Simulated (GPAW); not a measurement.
# Dielectric function and optical constants of RbCl

Wanted: where RbCl starts to absorb, how strongly, and its refractive index. The cell comes from an older database entry, whose edges can differ from later determinations, mostly by under a per cent.

Program: GPAW 26.7.0. Level of theory: DFT, PBE, plane-wave PAW (GPAW data sets), scalar-relativistic, RPA, optical limit. Results are calculated unless marked as measured.

The database entry behind the starting cell differs from later determinations by our own check (about 0.5 % short), so it need not match the best structure at ambient conditions.

## 1. The structure

Symmetry: Fm-3m, No. 225, cubic system. Conventional cell: a = 6.548 Å, b = 6.548 Å, c = 6.548 Å, α = 90.00°, β = 90.00°, γ = 90.00°. Nearest to Rb lie 6 Cl at 3.27 Å. Cl has 6 Rb at 3.27 Å nearest. Farther neighbours and most contacts between anions are not listed.

Coordinates:

```cif
data_structure
_symmetry_space_group_name_H-M 'Fm-3m'
_symmetry_Int_Tables_number 225
_cell_length_a 6.5480
_cell_length_b 6.5480
_cell_length_c 6.5480
_cell_angle_alpha 90.000
_cell_angle_beta 90.000
_cell_angle_gamma 90.000
_cell_volume 280.75
loop_
_atom_site_label
_atom_site_type_symbol
_atom_site_symmetry_multiplicity
_atom_site_Wyckoff_symbol
_atom_site_fract_x
_atom_site_fract_y
_atom_site_fract_z
_atom_site_occupancy
Rb1 Rb 4 a 0.00000 0.00000 0.00000 1
Cl1 Cl 4 b 0.50000 0.00000 0.00000 1
```

## 2. Ground state

First the ground state: is it a metal or has it a gap?

This step: DFT, PBE, plane-wave PAW (GPAW data sets), scalar-relativistic, ground state (GPAW 26.7.0).

Contents of gs.py:

```python
from ase import Atoms
from ase.dft.bandgap import bandgap
from gpaw import GPAW, PW, FermiDirac

atoms = Atoms(['Rb', 'Cl'],
              cell=[[0.000000000000, 3.274000000000, 3.274000000000],
                    [3.274000000000, 0.000000000000, 3.274000000000],
                    [3.274000000000, 3.274000000000, 0.000000000000]],
              scaled_positions=[[0.000000000000, 0.000000000000, 0.000000000000],
                                [0.500000000000, 0.500000000000, 0.500000000000]],
              pbc=[True, True, True])
atoms.calc = GPAW(mode=PW(500), xc='PBE', kpts={'size': (6, 6, 6), 'gamma': True},
                  occupations=FermiDirac(0.05), maxiter=150, txt='gs.txt')
print('energy (eV)', atoms.get_potential_energy())
print('Fermi level (eV)', atoms.calc.get_fermi_level())
print('valence electrons', atoms.calc.get_number_of_electrons())
print('gap (eV)', bandgap(atoms.calc, output=None)[0])
print('direct gap (eV)', bandgap(atoms.calc, direct=True, output=None)[0])
atoms.calc.write('gs.gpw')
```

On the command line:

```bash
> OMP_NUM_THREADS=1 python gs.py
```

Numbers of over 12 decimals in the logs are rounded to 6 here.

The log of the run:

```text
__  _  _
 | _ |_)|_||  |
 |__||  | ||/\| - 26.7.0

Versions:
  Python: 3.12.14
  ASE:    3.29.0
  Numpy:  2.5.5
  Scipy:  1.18.1
  Libxc:  7.0.0

Input parameters:
  mode=PW(ecut=500.0),
  kpts=MonkhorstPack(size=(6, 6, 6), gamma=True),
  maxiter=150,
  occupations=Occupations(name='fermi-dirac', width=0.05, fixmagmom=False),
  xc=XC(name='PBE')

Diagonalizing LCAO Hamiltonian
Converting LCAO to pw mode

                 Cl

       Rb

Atoms  # Å, Bohr magnetons
|   | symbol |        x |        y |        z |    initial magnetic moments |
| 0 |     Rb | 0.000000 | 0.000000 | 0.000000 | ( 0.0000,  0.0000,  0.0000) |
| 1 |     Cl | 3.274000 | 3.274000 | 3.274000 | ( 0.0000,  0.0000,  0.0000) |

Unit cell  # Å
| periodic |        x |        y |        z |  lengths |    angles |
|      yes | 0.000000 | 3.274000 | 3.274000 | 4.630135 | 60.000000 |
|      yes | 3.274000 | 0.000000 | 3.274000 | 4.630135 | 60.000000 |
|      yes | 3.274000 | 3.274000 | 0.000000 | 4.630135 | 60.000000 |

Number of symmetries: 48
Symmetry operations  # r_c * U_cc + t_c -> r_c
|    | kind |            matrix            |
|  0 |  σ   |  1, 0, 0,  1, 0,-1,  1,-1, 0 |
|  1 |  C2  |  1, 0, 0,  1,-1, 0,  1, 0,-1 |
|  2 |  E   |  1, 0, 0,  0, 1, 0,  0, 0, 1 |
|  3 |  σ   |  1, 0, 0,  0, 0, 1,  0, 1, 0 |
|  4 |  C4  |  1, 0,-1,  1, 0, 0,  1,-1, 0 |
|  5 |  S6  |  1, 0,-1,  1,-1, 0,  1, 0, 0 |
|  6 |  σ   |  1, 0,-1,  0, 1,-1,  0, 0,-1 |
|  7 |  C3  |  1, 0,-1,  0, 0,-1,  0, 1,-1 |
|  8 |  S6  |  1,-1, 0,  1, 0, 0,  1, 0,-1 |
|  9 |  C4  |  1,-1, 0,  1, 0,-1,  1, 0, 0 |
| 10 |  C3  |  1,-1, 0,  0,-1, 1,  0,-1, 0 |
| 11 |  σ   |  1,-1, 0,  0,-1, 0,  0,-1, 1 |
| 12 |  σ   |  0, 1, 0,  1, 0, 0,  0, 0, 1 |
| 13 |  C4  |  0, 1, 0,  0, 1,-1, -1, 1, 0 |
| 14 |  C3  |  0, 1, 0,  0, 0, 1,  1, 0, 0 |
| 15 |  S6  |  0, 1, 0, -1, 1, 0,  0, 1,-1 |
| 16 |  C2  |  0, 1,-1,  1, 0,-1,  0, 0,-1 |
| 17 |  σ   |  0, 1,-1,  0, 1, 0, -1, 1, 0 |
| 18 |  S4  |  0, 1,-1,  0, 0,-1,  1, 0,-1 |
| 19 |  C4  |  0, 1,-1, -1, 1, 0,  0, 1, 0 |
| 20 |  C3  |  0, 0, 1,  1, 0, 0,  0, 1, 0 |
| 21 |  σ   |  0, 0, 1,  0, 1, 0,  1, 0, 0 |
| 22 |  S6  |  0, 0, 1,  0,-1, 1, -1, 0, 1 |
| 23 |  C4  |  0, 0, 1, -1, 0, 1,  0,-1, 1 |
| 24 |  S4  |  0, 0,-1,  1, 0,-1,  0, 1,-1 |
| 25 |  C3  |  0, 0,-1,  0, 1,-1,  1, 0,-1 |
| 26 |  C2  |  0, 0,-1,  0,-1, 0, -1, 0, 0 |
| 27 |  S6  |  0, 0,-1, -1, 0, 0,  0,-1, 0 |
| 28 |  S4  |  0,-1, 1,  1,-1, 0,  0,-1, 0 |
| 29 |  C4  |  0,-1, 1,  0, 0, 1, -1, 0, 1 |
| 30 |  C2  |  0,-1, 1,  0,-1, 0,  1,-1, 0 |
| 31 |  σ   |  0,-1, 1, -1, 0, 1,  0, 0, 1 |
| 32 |  C3  |  0,-1, 0,  1,-1, 0,  0,-1, 1 |
| 33 |  S6  |  0,-1, 0,  0, 0,-1, -1, 0, 0 |
| 34 |  S4  |  0,-1, 0,  0,-1, 1,  1,-1, 0 |
| 35 |  C2  |  0,-1, 0, -1, 0, 0,  0, 0,-1 |
| 36 |  C2  | -1, 1, 0,  0, 1, 0,  0, 1,-1 |
| 37 |  S6  | -1, 1, 0,  0, 1,-1,  0, 1, 0 |
| 38 |  S4  | -1, 1, 0, -1, 0, 1, -1, 0, 0 |
| 39 |  C3  | -1, 1, 0, -1, 0, 0, -1, 0, 1 |
| 40 |  S6  | -1, 0, 1,  0, 0, 1,  0,-1, 1 |
| 41 |  C2  | -1, 0, 1,  0,-1, 1,  0, 0, 1 |
| 42 |  C3  | -1, 0, 1, -1, 1, 0, -1, 0, 0 |
| 43 |  S4  | -1, 0, 1, -1, 0, 0, -1, 1, 0 |
| 44 |  C2  | -1, 0, 0,  0, 0,-1,  0,-1, 0 |
| 45 |  i   | -1, 0, 0,  0,-1, 0,  0, 0,-1 |
| 46 |  σ   | -1, 0, 0, -1, 1, 0, -1, 0, 1 |
| 47 |  C2  | -1, 0, 0, -1, 0, 1, -1, 1, 0 |

BZ-sampling:
  Number of BZ points: 216
  Number of IBZ points: 16

  Monkhorst-Pack size: [6, 6, 6]
  Monkhorst-Pack shift: [0.083333, 0.083333, 0.083333]

K-points  # in reciprocal-cell coordinates
|     |                                coordinates |     weight |
|   0 | (  0.00000000,   0.00000000,   0.00000000) | 0.00462963 |
|   1 | (  0.16666667,   0.16666667,   0.00000000) | 0.02777778 |
|   2 | (  0.16666667,   0.16666667,   0.16666667) | 0.03703704 |
|   3 | (  0.33333333,   0.16666667,   0.16666667) | 0.05555556 |
|   4 | (  0.33333333,   0.33333333,  -0.33333333) | 0.05555556 |
|   5 | (  0.33333333,   0.33333333,   0.00000000) | 0.02777778 |
|   6 | (  0.33333333,   0.33333333,   0.16666667) | 0.11111111 |
|   7 | (  0.33333333,   0.33333333,   0.33333333) | 0.03703704 |
|   8 | (  0.50000000,   0.33333333,  -0.33333333) | 0.11111111 |
|   9 | (  0.50000000,   0.33333333,  -0.16666667) | 0.05555556 |
| ... |                                            |            |
|  15 | (  0.50000000,   0.50000000,   0.50000000) | 0.01851852 |

Plane wave coefficients: 1807
Cutoff: 500.0 eV

Spin-components: 1 (collinear spins)
Bands:           9
Projectors:      10
Spin-degeneracy: 2
Datatype:        complex128

Parallelization:
  kpt:    1
  domain: 1
  band:   1

Density:
  Valence electrons: 16.0
  Components: 1
  Grid points: [24 24 24]
  Charge: 0.0  # |e|

Potential:
  Grid points: [24 24 24]

species:
  Rb:
    name:    Rubidium
    id:
    Z:       37.0
    valence: 9
    core:    28
    charge:  0.0  # [|e|]
    compensation charges:
      type: gauss
      rc: 0.38  # [Å]
      lmax: 2
    cutoffs:
      filter: 2.43  # [Å]
      core: 1.99  # [Å]
    projectors
    | kind |    occ | energy [eV] | rcut [Å] |
    |   4s |  2.000 |     -31.879 |    1.376 |
    |   5s |  1.000 |      -2.231 |    1.376 |
    |   4p |  6.000 |     -15.966 |    1.270 |
    |    p |        |      11.245 |    1.270 |
    |    d |        |       0.000 |    1.217 |

    Using partial waves for Rb as LCAO basis

  Cl:
    name:    Chlorine
    id:
    Z:       17.0
    valence: 7
    core:    10
    charge:  0.0  # [|e|]
    compensation charges:
      type: gauss
      rc: 0.25  # [Å]
      lmax: 2
    cutoffs:
      filter: 1.40  # [Å]
      core: 1.49  # [Å]
    projectors
    | kind |    occ | energy [eV] | rcut [Å] |
    |   3s |  2.000 |     -20.689 |    0.794 |
    |   3p |  5.000 |      -8.594 |    0.794 |
    |    s |        |       6.523 |    0.794 |
    |    p |        |      18.617 |    0.794 |
    |    d |        |       0.000 |    0.794 |

    Using partial waves for Cl as LCAO basis

Reference energy: -93658.301819  # eV

eigensolver:
  PPCG
  Converge bands: occupied
  niter=2

density mixing:
  MSR1-Mixer
  Pratt-step length: 0.05
  Maximum mixing coefficient: 0.75
  Old densities: 10
  SVD Regularization: 0.005
  Good broyden scale: 1.0
  Trust region scale: 1.0
  Backstep threshold: 4.0
  History deletion threshold: 6.0
  Fourier metric: weight=20.0, sigma=0.015

occupation numbers:
  Fermi-Dirac:
    width: 0.0500  # eV

poisson solver:
  ecut: 4000.0  # eV

xc functional:
  name: PBE with 2 nearest neighbor stencil

convergence criteria:
- Maximum [total energy] change in last 3 cyles: 0.0005 eV / valence electron
- Maximum integral of absolute [dens]ity change: 0.0001 electrons / valence electron
- Maximum integral of absolute [eigenst]ate change: 4e-08 eV^2 / valence electron
maximum number of iterations: 150

SCF iterations
|iter     |      energy | eigst |  dens |
|iter:   1||   -6.816120 | -0.94 |       |
|iter:   2||   -6.767611 | -2.70 | -1.25 |
|iter:   3||   -6.590613 | -1.51 | -1.28 |
|iter:   4||   -6.598649 | -3.12 | -1.71 |
|iter:   5||   -6.601923 | -3.93 | -2.10 |
|iter:   6||   -6.602069c| -5.23 | -2.95 |
|iter:   7||   -6.602088c| -6.17 | -3.41 |
|iter:   8||   -6.602089c| -7.21 | -4.20c|
|iter:   9||   -6.602089c| -7.69c| -5.04c|

Converged in 9 steps
SCF loop duration: 3.542 s (0.394 s/step)
Energy contributions relative to reference atoms: (reference = -93658.301819)

Energy contributions:
  Kinetic:           9.298934
  Coulomb:          -8.665311
  Zero:             -0.035058
  External:          0.000000
  Xc:               -7.200653
  Entropy:           0.000000
  Spinorbit:         0.000000
  ----------------------------
  Free energy:      -6.602089
  Extrapolated:     -6.602089

dipole moment: (-25.069794, -25.069794, -25.069794)  # |e|*Ang

Fermi level: 1.754
Eigenvalues  # (at kpt = [0.000, 0.000, 0.000])
| band index |      eig [eV] | occ [0-2] |
|          0 |       -24.021 |     2.000 |
|          1 |       -12.151 |     2.000 |
|          2 |        -8.082 |     2.000 |
|          3 |        -8.082 |     2.000 |
|          4 |        -8.082 |     2.000 |
|          5 |        -0.142 |     2.000 |
|          6 |        -0.142 |     2.000 |
|          7 |        -0.142 |     2.000 |
|          8 |         4.908 |     0.000 |

Gap: 5.050 eV
Transition (v -> c):
  (s=0, k=0, n=7, [0.00, 0.00, 0.00]) -> (s=0, k=0, n=8, [0.00, 0.00, 0.00])
No difference between direct/indirect transitions

--- standard output ---
energy (eV) -6.602089
Fermi level (eV) 1.753637
valence electrons 16.0
gap (eV) 5.050317
direct gap (eV) 5.050317
```

Run time: 4.7 s. Hardware: 1 thread of Arm Neoverse V2, shared host; peak memory 0.14 GiB.

Numbers from this step:

```
energy                 : -6.602 eV
Fermi energy           : 1.754 eV
gap on the k-mesh      : 5.050 eV
direct gap on the mesh : 5.050 eV
electrons              : 16
```

There is a gap, 5.05 eV on this mesh (points off the mesh can give less), so no carriers' term is needed.

## 3. Bands for the response

The response needs many more empty bands than the density does.

This step: DFT, PBE, plane-wave PAW (GPAW data sets), scalar-relativistic, bands at fixed density (GPAW 26.7.0).

Contents of nscf.py:

```python
from ase.dft.bandgap import bandgap
from gpaw import GPAW, FermiDirac

calc = GPAW('gs.gpw').fixed_density(kpts={'size': (9, 9, 9), 'gamma': True}, nbands=49, convergence={'bands': 43},
                                    occupations=FermiDirac(0.001), txt='nscf.txt')
print('gap (eV)', bandgap(calc, output=None)[0])
print('direct gap (eV)', bandgap(calc, direct=True, output=None)[0])
print('top band over the Fermi level (eV)', min(calc.get_eigenvalues(kpt=k)[42] for k in range(len(calc.get_ibz_k_points()))) - calc.get_fermi_level())
calc.write('full.gpw', mode='all')
```

On the command line:

```bash
> OMP_NUM_THREADS=1 python nscf.py
```

The log of the run:

```text
Diagonalizing LCAO Hamiltonian
Converting LCAO to pw mode
convergence criteria:
- Maximum integral of absolute [eigenst]ate change: 4e-08 eV^2 / valence electron
maximum number of iterations: 150

SCF iterations
|iter     |      energy | eigst |  dens |
|iter:   1||             | +3.81 |       |
|iter:   2||             | +2.48 |       |
|iter:   3||             | +1.44 |       |
|iter:   4||             | +0.20 |       |
|iter:   5||             | -0.94 |       |
|iter:   6||             | -1.90 |       |
|iter:   7||             | -2.81 |       |
|iter:   8||             | -3.65 |       |
|iter:   9||             | -4.43 |       |
|iter:  10||             | -5.08 |       |
|iter:  11||             | -5.74 |       |
|iter:  12||             | -6.34 |       |
|iter:  13||             | -6.91 |       |
|iter:  14||             | -7.49c|       |
SCF steps: 14
  __  _  _
 | _ |_)|_||  |
 |__||  | ||/\| - 26.7.0

Versions:
  Python: 3.12.14
  ASE:    3.29.0
  Numpy:  2.5.5
  Scipy:  1.18.1
  Libxc:  7.0.0

Input parameters:
  mode=PW(ecut=500.0),
  convergence={'bands': 43},
  gpts=array([24, 24, 24]),
  kpts=MonkhorstPack(size=(9, 9, 9), gamma=True),
  maxiter=150,
  nbands=49,
  occupations=Occupations(name='fermi-dirac', width=0.001, fixmagmom=False),
  parallel={},
  xc=XC(name='PBE')

--- standard output ---
gap (eV) 5.050317
direct gap (eV) 5.050317
top band over the Fermi level (eV) 30.585761
```

Elapsed: 56 s, on 1 thread; peak memory 0.2 GiB.

(Part 1 of 2 ends here.)

[Machine, clock and banner lines and Python warnings are left out of the logs.]

[Logs are printed without paths, hosts, clocks, repeated set-up lines and the standing remarks that a program may print on its own settings, such as how far it seeks lower states.]

[Hosts, paths, dates, database ids (printed as entryN), source tags and the programs' standing remarks are cut or masked in the printed files.]
